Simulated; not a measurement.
## Al2O3 (Corundum): convergence and level of theory in optics

Aim: to see which settings the spectrum of Al2O3 (Corundum) depends on, and what each costs.

Calculated with an electronic-structure code; DFT, PBE, plane-wave PAW, default files, scalar-relativistic, independent-particle optical response without local fields.

The experiments to compare with:

“Measurement of optical constants of TiN and TiN/Ti/TiN multilayer films for microwave kinetic inductance photon-number-resolving detectors” (2018, arxiv:1802.06737) reports for Al2O3, corundum, by spectrophotometer reflectance and transmittance with transfer-matrix analysis (500 um thick double-side polished bare wafer, 300 K): refractive index (n, approximately wavelength independent over 400-2000 nm, normal …) 1.75 [single wavelength-independent value for 400-2000 nm, dispersion neglected; derived from R …].

Most raw output is cut from this account.

### Step 1. The structure

The structure is trigonal, space group R-3c (No. 167). The conventional cell has a = 4.760 Å, b = 4.760 Å, c = 12.996 Å, α = 90.00°, β = 90.00°, γ = 120.00°. Nearest to Al lie 6 O at 1.85 to 1.97 Å. O has 4 Al at 1.85 to 1.97 Å nearest. Farther neighbours and most contacts between anions are not listed.

Structure file:

```cif
data_structure
_symmetry_space_group_name_H-M 'P 1'
_symmetry_Int_Tables_number 1
_cell_length_a 5.1302
_cell_length_b 5.1302
_cell_length_c 5.1302
_cell_angle_alpha 55.287
_cell_angle_beta 55.287
_cell_angle_gamma 55.287
_cell_volume 85.02
loop_
_atom_site_label
_atom_site_type_symbol
_atom_site_fract_x
_atom_site_fract_y
_atom_site_fract_z
_atom_site_occupancy
Al1 Al 0.85216 0.85216 0.85216 1
Al2 Al 0.64784 0.64784 0.64784 1
Al3 Al 0.14784 0.14784 0.14784 1
Al4 Al 0.35216 0.35216 0.35216 1
O5 O 0.05668 0.75000 0.44332 1
O6 O 0.75000 0.44332 0.05668 1
O7 O 0.44332 0.05668 0.75000 1
O8 O 0.94332 0.25000 0.55668 1
O9 O 0.25000 0.55668 0.94332 1
O10 O 0.55668 0.94332 0.25000 1
```

### Step 2. Spectrum

With the density converged, the vertical transitions are summed over the zone.

The input, input.yaml:

```yaml
crystal:
  lattice:
    - [2.38025, 1.3742379782, 4.3318666667]
    - [-2.38025, 1.3742379782, 4.3318666667]
    - [0.0, -2.7484759565, 4.3318666667]
  atoms:
    - { symbol: Al, position: [0.85216, 0.85216, 0.85216] }
    - { symbol: Al, position: [0.64784, 0.64784, 0.64784] }
    - { symbol: Al, position: [0.14784, 0.14784, 0.14784] }
    - { symbol: Al, position: [0.35216, 0.35216, 0.35216] }
    - { symbol: O, position: [0.05668, 0.75, 0.44332] }
    - { symbol: O, position: [0.75, 0.44332, 0.05668] }
    - { symbol: O, position: [0.44332, 0.05668, 0.75] }
    - { symbol: O, position: [0.94332, 0.25, 0.55668] }
    - { symbol: O, position: [0.25, 0.55668, 0.94332] }
    - { symbol: O, position: [0.55668, 0.94332, 0.25] }
kpoints:
  mp_grid: { grid: [6, 6, 6] }
scf:
  occupations: { method: fixed }
hamiltonian:
  xc: pbe
  pseudopotentials: { kind: paw }
output:
  optics:
    e_range: [0, 14]
    de: 0.05
    sigma: 0.1
    nscf_kmesh: { grid: [6, 6, 6] }
    bands: { spectra_wanted_up_to: 14 }
```

Launch:

```
$ dft run input.yaml --threads 4 --pin off --max-ram 8192MiB --backend cpu --events-out ev --progress --plain --runs-dir out
```

The job ended after 23 s (4 threads of Arm Neoverse V1, shared host; peak memory 1.1 GiB; 89 s of CPU time).

This step gave:

```
electronic dielectric constant ε∞, mean over x, y and z (by symmetry where fewer were run) : 3.311
absorption onset, first axis (α over 10⁴ cm⁻¹, or the direct gap if that lies higher)      : 6.238 eV
main peak of Im epsilon, first axis                                                        : 11.24 eV
least direct gap on the mesh                                                               : 6.217 eV
bands summed                                                                               : 55
spectra valid up to                                                                        : 23.63 eV
program's estimate of the k-sum error in Im epsilon                                        : 0.12 %
electrons in the f-sum                                                                     : 27.54
```

The Im ε by photon energy; read off at these points:

```
photon energy (eV)  E ∥ x or y   E ∥ z
              6.00      1.1e-5  1.1e-4
              6.50       0.380   0.391
              7.00       0.594   0.618
              7.50       0.749   0.772
              8.00       0.931   0.907
              8.50        1.09    1.05
              9.00        1.29    1.22
              9.50        1.69    1.53
             10.00        2.89    3.12
             10.50        4.09    3.95
             11.00        5.25    4.84
             11.20        6.17    5.19
             11.25        6.20    5.13
             11.50        5.95    4.89
             12.00        5.00    3.87
             12.30        5.54    3.45
             12.50        5.30    3.71
             13.00        4.33    4.10
             13.50        3.64    4.35
             13.80        3.77    4.49
             14.00        3.70    4.31
```

The most distinct maxima of the Im ε (E ∥ x or y) lie at 11.25 and 12.30 eV, the highest at 11.2 eV. 

### Step 3. Functional LDA

The cell stays as it is, so only the potential changes with the functional.

This step: DFT, LDA, plane-wave PAW, default files, scalar-relativistic, independent-particle optical response without local fields.

Changes to input.yaml since step 2:

```diff
@@ -21,3 +21,3 @@
 hamiltonian:
-  xc: pbe
+  xc: lda
   pseudopotentials: { kind: paw }
```

Elapsed: 23 s, on 4 threads; peak memory 1.1 GiB; 90 s of CPU time.

This step gave:

| Quantity | Value |
| --- | --- |
| electronic dielectric constant ε∞, mean over x, y and z (by symmetry where fewer were run) | 3.380 |
| absorption onset, first axis (α over 10⁴ cm⁻¹, or the direct gap if that lies higher) | 6.176 eV |
| main peak of Im epsilon, first axis | 11.10 eV |
| least direct gap on the mesh | 6.160 eV |
| spectra valid up to | 23.28 eV |
| program's estimate of the k-sum error in Im epsilon | 0.13 % |
| electrons in the f-sum | 27.53 |

The runs together, line E ∥ x or y. Im ε, E ∥ x or y against photon energy; read off at these points:

```
photon energy (eV)  base run  functional LDA
             6.000    1.1e-5          2.6e-4
             6.250    0.0792           0.174
             6.500     0.380           0.429
             6.750     0.500           0.541
             7.000     0.594           0.635
             7.250     0.676           0.717
             7.500     0.749           0.796
             7.750     0.845           0.893
             8.000     0.931           0.978
             8.250      1.01            1.06
             8.500      1.09            1.16
             8.750      1.18            1.26
             9.000      1.29            1.40
             9.250      1.44            1.61
             9.500      1.69            2.46
             9.750      2.74            3.02
            10.000      2.89            2.89
            10.250      2.84            3.85
            10.500      4.09            4.84
            10.750      4.74            5.28
            11.000      5.25            6.37
            11.100      5.78            6.45
            11.250      6.20            6.33
            11.500      5.95            5.32
            11.750      4.93            5.12
            12.000      5.00            5.43
            12.250      5.42            5.60
            12.300      5.54            5.52
            12.500      5.30            4.89
            12.750      4.68            4.52
            13.000      4.33            3.88
            13.250      3.73            3.75
            13.500      3.64            3.87
            13.750      3.74            3.85
            14.000      3.70            4.08
```

ε∞ goes from 3.31 to 3.38, the least direct gap goes from 6.22 to 6.16 eV, the onset goes from 6.24 to 6.18 eV and the main peak goes from 11.2 to 11.1 eV, at about the same cost.

### Step 4. Functional r2SCAN

The geometry of step 2 again, with the functional and the cutoff changed.

One rung up from the GGA: a meta-GGA.

This step: DFT, r2SCAN, plane-wave PAW, default files, scalar-relativistic, independent-particle optical response without local fields.

Changes to input.yaml since step 3:

```diff
@@ -21,3 +21,3 @@
 hamiltonian:
-  xc: lda
+  xc: r2scan
   pseudopotentials: { kind: paw }
```

Total energies of two functionals don't compare. The cutoff isn't typed and follows the default for these files.

Wall time 43 s (4 threads); peak memory 1.4 GiB.

Numbers from this step:

| Property | Result |
| --- | --- |
| electronic dielectric constant ε∞, mean over x, y and z (by symmetry where fewer were run) | 3.045 |
| absorption onset, first axis (α over 10⁴ cm⁻¹, or the direct gap if that lies higher) | 7.149 eV |
| main peak of Im epsilon, first axis | 12.35 eV |
| least direct gap on the mesh | 7.114 eV |
| spectra valid up to | 25.07 eV |
| electrons in the f-sum | 28.68 |

The Im ε, E ∥ x or y has structure finer than the step of the table below, so its rows give means over 0.5 eV, whole bins alone (the curve runs from 0 to 14 eV). Peaks (eV: height): base run 11.25: 6.20, 12.30: 5.54; functional r2SCAN 12.35: 5.70, 13.40: 5.13.

The runs together, line E ∥ x or y. The Im ε, E ∥ x or y by photon energy; means over each step:

```
photon energy (eV)  base run  functional r2SCAN
               5.5         0                  0
               6.0   0.00790                  0
               6.5     0.348                  0
               7.0     0.593             0.0293
               7.5     0.755              0.364
               8.0     0.930              0.551
               8.5      1.09              0.696
               9.0      1.30              0.852
               9.5      1.85               1.00
              10.0      2.87               1.19
              10.5      3.92               1.69
              11.0      5.40               2.61
              11.5      5.77               3.57
              12.0      4.98               4.82
              12.5      5.20               5.32
              13.0      4.27               4.57
              13.5      3.67               4.84
```

ε∞ goes from 3.31 to 3.05, the least direct gap goes from 6.22 to 7.11 eV, the onset goes from 6.24 to 7.15 eV and the main peak goes from 11.2 to 12.4 eV, at 1.9 times the base run's time.

### Step 5. Static response with local fields, r2SCAN

Perturbation theory gives the static response with local fields and the functional's kernel, and it needs no empty bands.

This step: DFT, r2SCAN, plane-wave PAW, default files, scalar-relativistic, static field response by perturbation theory with local fields.

Changes to input.yaml since step 4:

```diff
@@ -23,8 +23,2 @@
   pseudopotentials: { kind: paw }
-output:
-  optics:
-    e_range: [0, 14]
-    de: 0.05
-    sigma: 0.1
-    nscf_kmesh: { grid: [6, 6, 6] }
-    bands: { spectra_wanted_up_to: 14 }
+dielectric: {}
```

Run time: 72 s. Hardware: 4 threads; peak memory 1.8 GiB.

This step gave:

| Item | Value |
| --- | --- |
| electronic dielectric constant ε∞, mean over x, y and z (by symmetry where fewer were run) | 3.059 |

ε∞ with local fields:

```
3.07 0.00 0.00
0.00 3.07 0.00
0.00 0.00 3.04
```

Diagonal elements. Born, by row:

```
atom  Z*xx (e)  Z*yy (e)  Z*zz (e)
 Al1      2.98      2.98      2.95
 Al2      2.98      2.98      2.95
 Al3      2.98      2.98      2.95
 Al4      2.98      2.98      2.95
  O5    -1.938    -2.036    -1.967
  O6    -1.938    -2.036    -1.967
  O7    -2.085    -1.889    -1.967
  O8    -1.938    -2.036    -1.967
  O9    -1.938    -2.036    -1.967
 O10    -2.085    -1.889    -1.967
```

The principal values of the ε∞ with local fields are 3.04, 3.07 and 3.07.

### Step 6. Cost and result

Missteps, static runs and runs along another axis are left out of this table.

Times are for 4 threads of Arm Neoverse V1, shared host. The series side by side:

```
no.                run  electronic dielectric constant ε∞, mean over x, y and z (by symmetry where fewer were run)  absorption onset, first axis (α over 10⁴ cm⁻¹, or the direct gap if that lies higher) (eV)  least direct gap on the mesh (eV)  main peak of Im epsilon, first axis (eV)  time  memory (GiB)
  1           spectrum                                                                                       3.311                                                                                       6.238                              6.217                                     11.24  23 s           1.1
  2     functional LDA                                                                                       3.380                                                                                       6.176                              6.160                                     11.10  23 s           1.1
  3  functional r2SCAN                                                                                       3.045                                                                                       7.149                              7.114                                     12.35  43 s           1.4
```

### Step 7. What came out

| Quantity | Value |
| --- | --- |
| electronic dielectric constant ε∞, mean over x, y and z (by symmetry where fewer were run) (independent particles) | 3.31 |
| absorption onset, first axis (α over 10⁴ cm⁻¹, or the direct gap if that lies higher) | 6.24 eV |
| main peak of Im epsilon, first axis | 11.2 eV |
| electronic dielectric constant ε∞, mean over x, y and z (by symmetry where fewer were run) (static response with local fields, r2SCAN) | 3.06 |

ε∞ moves most in “functional r2SCAN” (-8 %) and “functional LDA” (+2 %). The absorption coefficient passes 10⁴ cm⁻¹ at 6.24 eV, in the ultraviolet, so the visible is passed. Across the runs of step 6 the electronic dielectric constant ε∞, mean over x, y and z (by symmetry where fewer were run) runs from 3.05 (functional r2SCAN) to 3.38 (functional LDA), while the wall time spans a factor of 1.9. In the base spectrum excitons and phonon-assisted transitions are missing, and so are local fields; PBE gaps are as a rule too small, which pulls the onset down and ε∞ up. In the base run ε includes the program's bounded estimate of what the bands above those summed add.

Calculation against experiment:

```
                     quantity  measured  PBE, no local fields  LDA, no local fields  r2SCAN, no local fields
refractive index (at 2000 nm)      1.75         1.83 (+4.3 %)         1.84 (+5.4 %)            1.75 (-0.0 %)
```

Measured values from arxiv:1802.06737 (2018).

**Verdict.** The refractive index is off by +4.3 % at PBE, no local fields: good agreement. Of the levels listed, nearest comes r2SCAN, no local fields (-0.0 %). No cell relaxation is part of this session.

[Logs are printed without paths, hosts, clocks, repeated set-up lines and the standing remarks that a program may print on its own settings, such as how far it seeks lower states.]

[Hosts, paths, dates, database ids (printed as entryN), source tags and the programs' standing remarks are cut or masked in the printed files.]
